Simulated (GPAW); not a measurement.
Two runs on SrGaSiH (P3m1).

The structure is trigonal, space group P3m1 (No. 156). The conventional cell has a = 4.188 Å, b = 4.188 Å, c = 5.003 Å, α = 90.00°, β = 90.00°, γ = 120.00°. Sr has 3 H at 2.47 Å and 3 Si at 3.28 Å and 3 Ga at 3.31 Å nearest. Ga has 1 H at 1.77 Å and 3 Si at 2.47 Å nearest. Si has 3 Ga at 2.47 Å and 3 Sr at 3.28 Å and 3 H at 3.33 Å nearest. Nearest to H lie 1 Ga at 1.77 Å and 3 Sr at 2.47 Å. Farther neighbours are not listed.

```cif
data_structure
_symmetry_space_group_name_H-M 'P 1'
_symmetry_Int_Tables_number 1
_cell_length_a 4.1881
_cell_length_b 4.1881
_cell_length_c 5.0025
_cell_angle_alpha 90.000
_cell_angle_beta 90.000
_cell_angle_gamma 120.000
_cell_volume 75.99
loop_
_atom_site_label
_atom_site_type_symbol
_atom_site_fract_x
_atom_site_fract_y
_atom_site_fract_z
_atom_site_occupancy
Sr1 Sr 0.00000 0.00000 0.00000 1
Ga2 Ga 0.66667 0.33333 0.54940 1
Si3 Si 0.33333 0.66667 0.44440 1
H4 H 0.66667 0.33333 0.90310 1
```

The cell and positions come from the Crystallography Open Database and are kept as given unless a step says otherwise.

The first (GPAW, G0W0 on LDA, PAW, 3×3×2 mesh, 118 bands, screening to 78 eV, Godby-Needs plasmon pole) moved the gap on the mesh from 0.69 eV to 1.27 eV.

What gap does the second give (GPAW, G0W0 on LDA, PAW, 3×3×2 mesh, 118 bands, screening to 78 eV, full frequency, Hilbert transform)?

1.27 eV, that is +0.003 eV from the first. These two treatments agree here; that need not hold for other pole counts or grids.

These stock PAW sets were not made for GW; the filled d or f shell of Ga lies in the frozen core, which bears on start and correction.

In the G0W0 run levels were corrected at 3 k points alone, so a gap called «on the mesh» is the least over those, and an edge elsewhere would be missed.

Wall times in the study that this comes from, which may hold more runs than are used here (GPAW, LDA, SrGaSiH, 4 atoms, cutoff 600 eV), all on 4 MPI ranks of AMD EPYC 7R43 (Zen 3), shared host:

| run | k-mesh | bands | screening cutoff | frequencies | wall time |
| --- | --- | --- | --- | --- | --- |
| SCF | 6×6×6 | – | – | – | 12 s |
| states at fixed density | 3×3×2 | 265 | – | – | 31 s |
| G0W0 | 3×3×2 | 118 | 78 eV | plasmon pole | 23 s |
| G0W0 | 3×3×2 | 118 | 78 eV | full frequency | 37 s |

Each time is that of one step. Some steps read the files of earlier runs, which need not all be listed here.

[Paths, hosts, dates, memory and timing lines, banners, echoed tables and standing remarks are left out of the program output.]

[Logs are printed without paths, hosts, clocks, repeated set-up lines and the standing remarks that a program may print on its own settings, such as how far it seeks lower states.]

[Runs of the session that timed out or met a known fault of the program may be left out.]

[Hosts, paths, dates, database ids (printed as entryN), source tags and the programs' standing remarks are cut or masked in the printed files.]
